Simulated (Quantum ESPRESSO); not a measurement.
Computed results, one entry a study.

### How BaS absorbs and reflects light

The structure is cubic, space group Fm-3m (No. 225). The conventional cell has a = 6.388 Å, b = 6.388 Å, c = 6.388 Å, α = 90.00°, β = 90.00°, γ = 90.00°. Ba has 6 S at 3.19 Å nearest. S has 6 Ba at 3.19 Å nearest. Farther neighbours and most contacts between anions are not listed.

```
method                                                                                                             : DFT, PBE, plane waves with norm-conserving potentials (PseudoDojo), scalar-relativistic, independent-particle optical response without local fields and without the non-local commutator (and 2 further levels or steps)
program                                                                                                            : Quantum ESPRESSO 7.5
settings of one run                                                                                                : response mesh 9×9×9, line width 0.3 eV, cutoff 70 Ry
cost                                                                                                               : 4 runs, 6.2 min in all on 4 MPI ranks of Arm Neoverse V2, shared host (the runs of this entry)
notes                                                                                                              : Excitons and phonon-assisted transitions are missing, and so are local fields; PBE gaps are as a rule too small, which pulls the onset down and ε∞ up. Spin-orbit coupling is left out although heavy atoms are present. epsilon.x leaves out the commutator of the non-local potential, so its intensities are off, as a rule too high.
electronic dielectric constant ε∞, mean over x, y and z (by symmetry where fewer were run) (independent particles) : 5.69
main peak of Im epsilon, first axis                                                                                : 6.10 eV
```

At this level (PBE, independent particles) BaS has ε∞ = 5.69 and n = 2.41 at 1550 nm, and Im ε peaks at 6.1 eV. Distinct maxima of Im ε, read by a parabola through the highest points, lie at 3.23 eV (3.0), 5.52 eV (7.2), 6.10 eV (8.2) and 6.80 eV (7.7).

[Machine, clock, banner and «Message from routine» lines are left out of the logs.]

[Logs are printed without paths, hosts, clocks, repeated set-up lines and the standing remarks that a program may print on its own settings, such as how far it seeks lower states.]

[Hosts, paths, dates, database ids (printed as entryN), source tags and the programs' standing remarks are cut or masked in the printed files.]
